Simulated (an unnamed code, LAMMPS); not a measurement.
# Convergence of a linear-scaling basis for amorphous cis-polybutadiene (as short chains C26H42) at 500 K (612 atoms)

Wanted: errors and times of a linear-scaling basis for amorphous cis-polybutadiene (as short chains C26H42) at 500 K (612 atoms). A setting counts as converged where the r.m.s. difference of forces stays under 1 % of the r.m.s. force.

Program: the unnamed code. Level of theory: Kohn-Sham DFT, PBE+D3(BJ), PAW (set soft_2), localised support functions (medium). Results are calculated unless marked as measured.

## Step 1: The starting structure

The cell holds 612 atoms: 234 C and 378 H. Cell: a = 18.704 Å, b = 18.704 Å, c = 18.704 Å, α = 90.0°, β = 90.0°, γ = 90.0°. 9 cis-polybutadiene chains of 6 units with methyl end groups placed at random, at 0.81 g/cm³; overlaps pushed apart, then 20 ps at 800 K with MMFF94 bonds, angles, torsions, charges and radii (Halgren, J. Comput. Chem. 17, 490 (1996)) in harmonic and 12-6 forms. Snapshot after 30 ps at 500 K and fixed volume.

Before any run, some limits are plain. The network of contacts between molecules at the start is that of the classical potential that made the cell, and needn't be the one that DFT or experiment would give. The density was typed from a rule of thumb and may lie off the real one at this temperature. The Brillouin zone is sampled at Γ only, in a cell whose shortest periodic width is 19 Å.

## Step 2: Making the structure

A classical potential makes the cell.

This step: classical MD, MMFF94 bonds, angles, torsions, charges and radii (Halgren, J. Comput. Chem. 17, 490 (1996)) in harmonic and 12-6 forms; charges of ions scaled by 0.8 (LAMMPS 22 Jul 2025 - Update 4).

in.lmp reads:

```
# amorphous cis-polybutadiene
units real
atom_style full
boundary p p p
bond_style harmonic
angle_style harmonic
dihedral_style opls
improper_style harmonic
special_bonds lj 0 0 0.5 coul 0 0 0.75
read_data data.lmp
neigh_modify delay 0 every 1 check yes one 4000
comm_modify cutoff 12.0
timestep 0.5
thermo_style custom step time temp pe press density
thermo_modify norm yes
# push overlapping molecules apart
pair_style soft 2.6
pair_coeff * * 0.0
variable a equal ramp(1,60)
fix ad all adapt 1 pair soft a * * v_a
velocity all create 800 23302 mom yes dist gaussian
fix lim all nve/limit 0.03
fix lan all langevin 800 800 50 23303 zero yes
thermo 1000
run 3000 post no
unfix ad
pair_style lj/cut/coul/long 9.0
pair_modify mix arithmetic tail yes
pair_coeff 1 1 0.0678 3.3680   # C
pair_coeff 2 2 0.0678 3.5860   # C
pair_coeff 3 3 0.0216 2.5400   # H
kspace_style pppm 1.0e-4
thermo 100
minimize 1e-5 1e-3 300 3000
# [... 15 lines left out ...]
compute msd all msd com yes
thermo 7500
fix md all nvt temp 500 500 100
run 30000 post no
print "== T500: mean square displacement over the hold $(c_msd[4]:%.2f) A^2"
unfix md
uncompute msd
write_dump all custom T500.dump id type xs ys zs modify sort id
```

On the command line:

```console
> mpirun -np 2 lmp -in in.lmp -log none -nocite
```

Numbers of over 12 decimals in the logs are rounded to 6 here.

The log of the run:

```text
LAMMPS (22 Jul 2025 - Update 4)
Reading data file ...
  orthogonal box = (0 0 0) to (18.70355 18.70355 18.70355)
  612 atoms
  orthogonal box = (0 0 0) to (18.70355 18.70355 18.70355)
  603 bonds
  1080 angles
  1431 dihedrals
  108 impropers
   Step          Time           Temp          PotEng         Press         Density
         0   0              800            0.14452353    -6450.9724      0.81000017
      1000   500            620.08351      1.9838988      16370.342      0.81000017
      2000   1000           621.52189      2.0080793      23303.342      0.81000017
      3000   1500           577.43636      2.1804012      25244.98       0.81000017
PPPM initialization ...
  G vector (1/distance) = 0.26419892
  grid = 8 8 8
  estimated relative force accuracy = 2.2225649e-05
   Step          Time           Temp          PotEng         Press         Density
      3000   1500           577.43636      2.2070737     -3202.4188      0.81000017
      3100   1550           577.43636      0.38017374     7314.2088      0.81000017
      3200   1600           577.43636      0.34880049     6618.6416      0.81000017
      3300   1650           577.43636      0.33264867     6423.3172      0.81000017
[... 2 lines left out ...]
  Energy initial, next-to-last, final =
      2.20707370667541  0.332802000858993  0.332648669646782
  Force two-norm initial, final = 1260.3084 12.965685
  Iterations, force evaluations = 300 600
   Step          Time           Temp          PotEng         Press         Density
         0   0              800            0.33264867     9255.2989      0.81000017
      1000   500            605.75445      2.0704315      5298.8397      0.81000017
      2000   1000           610.84156      2.1007292      4297.4773      0.81000017
   Step          Time           Temp          PotEng         Press         Density
      2000   1000           610.84156      2.1007292      4297.4773      0.81000017
[... 5 lines left out ...]
   Step          Time           Temp          PotEng         Press         Density
[... 4 lines left out ...]
   Step          Time           Temp          PotEng         Press         Density
[... 2 lines left out ...]
     52500   51500          501.7857       1.750096      -3.8844483      0.81000017
     60000   59000          497.85741      1.8648049      906.27543      0.81000017
     67500   66500          466.1562       1.776105       5360.0196      0.81000017
     72000   71000          497.60265      1.8945639      3877.4352      0.81000017
== T500: mean square displacement over the hold 37.96 A^2
```

Hardware: 2 MPI ranks of Arm Neoverse V1, shared host.

The input also reads data.lmp (atoms, bonds and types; not printed here).

## Step 3: Support functions medium

This cell is solved in support functions at the level medium, which serves as the reference here; no plane-wave run stands beside it.

input.yaml reads:

```yaml
crystal:
  lattice:
    - [18.70355, 0.0, 0.0]
    - [0.0, 18.70355, 0.0]
    - [0.0, 0.0, 18.70355]
  atoms:
    - { symbol: C, position: [0.58188, 0.35344, 0.52327] }
    - { symbol: C, position: [0.58918, 0.29008, 0.47282] }
    - { symbol: C, position: [0.53895, 0.23465, 0.50011] }
    - { symbol: C, position: [0.49268, 0.1991, 0.45786] }
    - { symbol: C, position: [0.4979, 0.1972, 0.37666] }
    - { symbol: C, position: [0.43528, 0.15183, 0.35363] }
    - { symbol: C, position: [0.43013, 0.14159, 0.27333] }
    - { symbol: C, position: [0.46697, 0.0933, 0.23278] }
    - { symbol: C, position: [0.5258, 0.04353, 0.26067] }
    - { symbol: C, position: [0.53918, 0.97696, 0.21547] }
    - { symbol: C, position: [0.59689, 0.92536, 0.23464] }
    - { symbol: C, position: [0.65221, 0.91354, 0.18871] }
    - { symbol: C, position: [0.64999, 0.9547, 0.11092] }
    - { symbol: C, position: [0.71108, 0.92268, 0.06929] }
    - { symbol: C, position: [0.70294, 0.94573, 0.9941] }
    - { symbol: C, position: [0.70176, 0.90016, 0.93902] }
    - { symbol: C, position: [0.70398, 0.82011, 0.94747] }
    - { symbol: C, position: [0.78344, 0.79033, 0.95904] }
    - { symbol: C, position: [0.7826, 0.71267, 0.94856] }
    - { symbol: C, position: [0.82685, 0.66879, 0.97965] }
    - { symbol: C, position: [0.89188, 0.70161, 0.0101] }
    - { symbol: C, position: [0.95362, 0.69411, 0.95804] }
    - { symbol: C, position: [0.96428, 0.61874, 0.92934] }
    - { symbol: C, position: [0.95443, 0.58822, 0.86485] }
    - { symbol: C, position: [0.92454, 0.62988, 0.80346] }
    - { symbol: C, position: [0.95304, 0.60001, 0.73107] }
    - { symbol: H, position: [0.6014, 0.34155, 0.57755] }
    - { symbol: H, position: [0.61478, 0.39918, 0.50503] }
    - { symbol: H, position: [0.52686, 0.37303, 0.52628] }
    - { symbol: H, position: [0.64498, 0.27239, 0.48053] }
    - { symbol: H, position: [0.59228, 0.30143, 0.41687] }
    - { symbol: H, position: [0.52922, 0.2259, 0.55762] }
    [... 574 atom lines left out ...]
    - { symbol: H, position: [0.28803, 0.68952, 0.20496] }
    - { symbol: H, position: [0.43965, 0.67306, 0.14675] }
    - { symbol: H, position: [0.3545, 0.65854, 0.10094] }
    - { symbol: H, position: [0.31872, 0.56703, 0.2012] }
    - { symbol: H, position: [0.40025, 0.57131, 0.2379] }
    - { symbol: H, position: [0.4024, 0.54168, 0.14953] }
kpoints:
  mp_grid: { grid: [1, 1, 1] }
hamiltonian:
  xc: pbe
  dispersion: d3bj
scf:
  occupations: { method: fixed }
  eigensolver: { kind: { support_functions: { accuracy: medium } } }
  mixing: { beta: 0.4 }
  max_iter: 150
output:
  forces: true
  eigenvalues: true
```

On the command line:

```console
> dft run input.yaml --threads 8 --pin off --max-ram 15872MiB --backend cpu --events-out ev --progress --plain --runs-dir out
```

The log of the run:

```text
Warning: scf.eigensolver.kind.support_functions: disabling space-group detection — the functions' gradient is summed over unrotated k-points, so no spatial operation reduces the k-mesh or symmetrises the density; time reversal is kept, so that k and −k are solved as one point where they differ and the mesh holds both, and exact exchange and, on two spinor components, a DFT+U term hold to it where the run has them: [...]
settings of this run that can trade accuracy for cost: scf.eigensolver.kind.support_functions [...]
Engine: dft, aarch64-unknown-linux-gnu
Pseudopotentials: kind: paw
Pseudopotential: C, paw, valence charge 4, recommended cutoff 420 eV (normal), C.paw
Pseudopotential: H, paw, valence charge 1, recommended cutoff 420 eV (normal), H.paw
[... 5 lines on functional and potentials left out ...]
Crystal: 612 atoms, lattice volume = 6542.928 Å³
Basis set: ecut = 420 eV, 127675 PW (Γ), exchange–correlation on 256×256×256 points (8 copies of the dense FFT grid, shifted against one another)
Bands: 789, of which v1, the nominal top of the filled ones, is band 657 counted from 1 (656 counted from 0)
Symmetry: 1 space group operations
k-points: 1
[... 5 lines on functional and potentials left out ...]
Initial density: superposition of atomic densities (chi_scale 0.1, normalization cell, long waves kept (reshape's long-wave potential 0.14 eV rms))
Initial wavefunctions: pseudopotential atomic-orbital guess
Functional: x = pbe(κ = 0.804, μ = 0.219515), c = pbe(β = 0.066725)
SCF iter   1: F=—  HF=-64958.614864 eV  |F-HF|=—  |Δ(HF+E_count)|=         —  Δρ=1.12e-1  dr2=9.86e2  ethr=1.00e-1
preconditioner: auto → Resta (q_TF=auto, 2.088 Å⁻¹)  ε∞=2.2  [insulator: Δε(μ)=4.923 eV  Ē_g=30.270 eV  n_scr=1020 (ndim 8)  ℏωp=16.6 eV  f_vac=0.117  ε∞_Penn≈1.3]
SCF iter   2: F=—  HF=-64843.899765 eV  |F-HF|=—  |Δ(HF+E_count)|=    1.15e2  Δρ=6.49e-2  dr2=2.60e2  ethr=7.51e-2
SCF iter   3: F=—  HF=-64792.326163 eV  |F-HF|=—  |Δ(HF+E_count)|=    5.16e1  Δρ=4.16e-2  dr2=1.15e2  ethr=1.98e-2  κ⁻¹=1.0e0(r=1)
SCF iter   4: F=—  HF=-64752.998857 eV  |F-HF|=—  |Δ(HF+E_count)|=    3.93e1  Δρ=1.22e-2  dr2=7.58e0  ethr=8.76e-3  κ⁻¹=3.4e-3(r=2)
SCF iter   5: F=—  HF=-64753.643942 eV  |F-HF|=—  |Δ(HF+E_count)|=   6.45e-1  Δρ=6.13e-3  dr2=2.46e0  ethr=5.77e-4  κ⁻¹=2.9e-3(r=3)
SCF iter   6: F=—  HF=-64754.573435 eV  |F-HF|=—  |Δ(HF+E_count)|=   9.29e-1  Δρ=2.03e-3  dr2=2.86e-1  ethr=1.87e-4  κ⁻¹=3.2e-5(r=4)
SCF iter   7: F=—  HF=-64754.677764 eV  |F-HF|=—  |Δ(HF+E_count)|=   1.04e-1  Δρ=1.01e-3  dr2=6.83e-2  ethr=2.18e-5  κ⁻¹=2.4e-5(r=5)
SCF iter   8: F=—  HF=-64754.765194 eV  |F-HF|=—  |Δ(HF+E_count)|=   8.74e-2  Δρ=2.40e-4  dr2=4.92e-3  ethr=5.20e-6  κ⁻¹=2.1e-6(r=6)
SCF iter   9: F=—  HF=-64754.778290 eV  |F-HF|=—  |Δ(HF+E_count)|=   1.31e-2  Δρ=1.63e-4  dr2=1.31e-3  ethr=3.74e-7  κ⁻¹=5.1e-7(r=7)
SCF iter  10: F=—  HF=-64754.785312 eV  |F-HF|=—  |Δ(HF+E_count)|=   7.02e-3  Δρ=5.93e-5  dr2=2.88e-4  ethr=9.95e-8  κ⁻¹=3.0e-7(r=7)
SCF iter  11: F=—  HF=-64754.790121 eV  |F-HF|=—  |Δ(HF+E_count)|=   4.81e-3  Δρ=2.63e-5  dr2=3.61e-5  ethr=2.19e-8  κ⁻¹=3.4e-7(r=7)
SCF iter  12: F=-64754.793793 eV  HF=-64754.793791 eV  |F-HF|=1.66e-6  |Δ(HF+E_count)|=   3.67e-3  Δρ=7.17e-6  dr2=4.16e-6  ethr=2.74e-9
SCF 1 converged in 12 iterations: F = -64754.828799 eV  dr2 = 4.16e-6
  greatest PAW one-centre occupation: 0.693 electrons in one spin orbital (limit 2), on the C atom at site 410 (counted from 0), in its partial waves of l = 0
SCF converged after 12 iterations
Stability not checked: this state was not tested for a lower state beside it, because the mixer in use, unlike msr1, does not test its closes by its own steps (another_mixer; see scf.mixing.algorithm and scf.lower_state_search)
Free energy (F): -64754.828799 eV
Harris-Foulkes:  -64754.828797 eV  (|F-HF|=1.66e-6)
Internal energy: -64754.828799 eV  (E = F + TS)
E sigma→0 (E₀):  -64754.828799 eV
Fermi energy:    -0.948926 eV
--- Per-component energies (eV) ---
  E_band       = -9780.354357
  E_kinetic    = 26710.421737
  E_local      = -84298.815337  (includes V_loc(G=0)·N_el)
  E_nonlocal   = 7061.493381
  E_softening  = 0.148471  (part of E_nonlocal)
  E_grid_corr  = -0.070116  (part of E_nonlocal)
  E_hartree    = 30498.063007
  E_xc         = -14697.088774
  E_vxc        = -18364.394072  (∫ρ·V_xc dr)
  E_paw        = -23482.758163  (= ΣΔE_a)
  E_vpaw       = -1884.471758  (= ΣTr[D̂ρ^β])
  E_aug_tail   = -0.528476  (compensation charges beyond the density's cutoff)
  E_ewald      = -6515.837076
  E_disp       = -29.744091  (pairwise vdW)
  E_smearing   = -0.000000  (= −TS)
  E_closure    = -0.000000  (closes the sum)
  E_support_correction = -0.035006  (second-order, or where that is not computed along the SCF)
  E_support_correction_error = 3.9e-4  (of E_support_correction; not in F)
  Σ components = -64754.828799   (vs F -64754.828799, Δ=0.00e0)
--- Forces (eV/Å), atoms counted from 1 ---
  atom   1  C      0.51813312     1.26567625    -0.39066684
  atom   2  C      1.37461892    -0.57225923     2.26358686
  atom   3  C     -1.48727045    -0.75863202    -0.82605574
  atom   4  C      2.35692382     0.82217546    -0.79003348
  atom   5  C     -1.14153599     0.33399474     1.43739235
  atom   6  C     -0.89809569    -0.84263994    -0.80049736
  atom   7  C     -0.81536095    -0.03380423    -0.55609723
  atom   8  C     -0.24889748     0.09395348     0.28434838
  atom   9  C     -5.50287234    -3.12091828     0.79303155
  atom  10  C     -0.44042265     0.14334132    -0.91524539
  atom  11  C      2.08157062     1.56161538    -2.50427810
  atom  12  C     -1.34262226     1.49299139    -0.55703622
  atom  13  C     -0.02957327    -1.25258199     3.00065058
  atom  14  C     -1.32533476     2.87820925    -1.01818973
[...]
atom 611  H      1.10515659     0.50957978     1.07387391
  atom 612  H     -0.74764113    -0.28415871     0.42681973
  max |Σ_I F_I| component: 7.88e-3 eV/Å
--- Band table (eV) ---
  k-point 0: bands = ["-16.6573", "-16.6192", "-16.6025", "-16.5206", [... 656 levels ...], "3.1196", "3.1526", "3.1548", "3.1664", "3.1955", "3.2143", "3.2352", "3.2535", "3.2759", "3.2959", "3.3122", "3.3172"]
settings of this run that can trade accuracy for cost: scf.eigensolver.kind.support_functions [...]
```

The job ended after 3.3 min (8 threads of Arm Neoverse V1, shared host; peak memory 8.1 GiB; 25 min of CPU time).

The program notes that the band table was not solved further than the SCF left it and it switched symmetry off.

Numbers from this run:

* free energy: -64754.8288 eV
* free energy per atom: -105.8085 eV/atom
* SCF cycles: 12
* r.m.s. force component: 1.21 eV/Å
* longest force: 6.376 eV/Å
* Fermi energy: -0.9489 eV
* gap (highest filled to lowest empty level): 3.948 eV

Neighbours are counted within 1.34 Å (H-C), 1.85 Å (C-C).

Length of the force by element and coordination:

```csv
element,coordination,atoms,mean length of the force (eV/Å),spread,least,most
C,all,234,2.46,1.12,0.224,6.38
C,3,108,2.38,1.09,0.224,5.40
C,4,126,2.53,1.15,0.790,6.38
H,all,378,1.34,0.896,0.113,5.37
```

The levels nearest the highest filled one (over half full), pooled over k-points and spins:

```csv
level less the highest filled one (eV),occupation
-0.238,2
-0.230,2
-0.221,2
-0.212,2
-0.170,2
0,2
3.95,0
4.00,0
4.04,0
4.07,0
4.10,0
4.10,0
```

## Step 4: Local order

These statistics describe the geometry on which the runs were made.

Density 0.81 g/cm³, 10.69 Å³ an atom.

Pair distribution functions g(r), in bins of 0.1 Å:

```csv
r (Å),total,H-H,H-C,C-C
0.85,0.00,0.00,0.00,0.00
0.95,0.32,0.00,0.68,0.00
1.05,5.25,0.00,11.10,0.00
1.15,3.30,0.00,6.98,0.00
1.25,0.14,0.00,0.08,0.70
1.35,0.74,0.00,0.00,5.06
1.45,0.98,0.00,0.00,6.67
1.55,1.14,0.18,0.00,7.35
1.65,0.47,1.09,0.00,0.36
1.75,0.66,1.72,0.00,0.00
1.85,0.30,0.75,0.03,0.00
1.95,0.44,0.29,0.69,0.00
2.05,1.27,0.35,2.40,0.00
2.15,2.16,0.74,3.98,0.00
2.25,1.27,1.18,1.73,0.04
2.35,0.76,1.38,0.34,0.51
2.45,1.02,1.40,0.18,2.78
2.55,1.19,1.41,0.56,2.63
2.65,0.94,1.03,0.98,0.60
2.75,0.92,1.09,1.05,0.02
2.85,0.85,1.06,0.90,0.14
2.95,0.87,1.23,0.79,0.19
3.05,0.96,1.39,0.76,0.47
3.15,0.82,1.04,0.78,0.34
3.25,0.83,0.86,0.94,0.41
3.35,0.80,0.72,0.99,0.36
3.45,0.75,0.61,0.98,0.37
3.55,0.82,0.79,0.93,0.59
3.65,0.85,0.89,0.86,0.71
3.75,0.94,1.11,0.84,0.84
3.85,0.97,1.16,0.87,0.78
3.95,0.88,0.94,0.87,0.74
4.05,0.93,1.02,0.92,0.69
4.15,0.96,0.97,0.99,0.84
4.25,0.99,1.06,0.99,0.85
4.35,1.00,0.98,1.02,1.00
4.45,1.05,0.96,1.13,1.01
4.55,0.93,0.92,0.94,0.93
4.65,0.98,1.04,0.94,0.95
4.75,1.01,1.06,1.00,0.97
4.85,1.00,0.99,0.99,1.08
4.95,1.00,0.91,1.00,1.25
5.05,1.05,1.00,1.01,1.33
5.15,1.03,1.08,0.95,1.20
```

Bonds by pair of elements; cutoffs follow the first minimum of g(r), held within bounds set by covalent radii, and pairs that aren't listed don't count as bonded:

```csv
pair A-B,cutoff (Å),bonds,mean length (Å),spread (Å),shortest (Å),B about A,A about B
H-C,1.34,378,1.09,0.041,0.984,1,1.61
C-C,1.85,225,1.47,0.083,1.27,1.92,1.92
```

How many atoms have how many bonded neighbours:

```csv
element,mean,1,3,4
C,3.54,0,108,126
H,1,378,0,0
```

Bond angles, per cent of each kind in bins of 5°:

```csv
angle (°),C-C-H,C-C-C,H-C-H
90–95,0.4,0.0,1.2
95–100,2.9,0.0,12.3
100–105,11.1,3.2,23.5
105–110,22.1,15.7,42.6
110–115,33.3,23.1,12.3
115–120,18.2,11.6,6.2
120–125,10.0,19.4,1.8
125–130,1.8,17.6,0.0
130–135,0.1,8.3,0.0
135–140,0.0,0.9,0.0
```

Bond angles (no mean is given where the spread exceeds 20°):

```csv
angle,count,mean (°),spread (°)
C-C-H,702,112,6.4
C-C-C,216,118,8.5
H-C-H,162,106,5.7
```

(Continued in part 2 of 2.)

[Logs are printed without paths, hosts, clocks, repeated set-up lines and the standing remarks that a program may print on its own settings, such as how far it seeks lower states.]

[Hosts, paths, dates, database ids (printed as entryN), source tags and the programs' standing remarks are cut or masked in the printed files.]

[The MMFF94 radii named for the starting cell were scaled by 0.96; in molecules described by MMFF94, hydrogen bound to N, O or S took a small fixed 12-6 site in their place.]
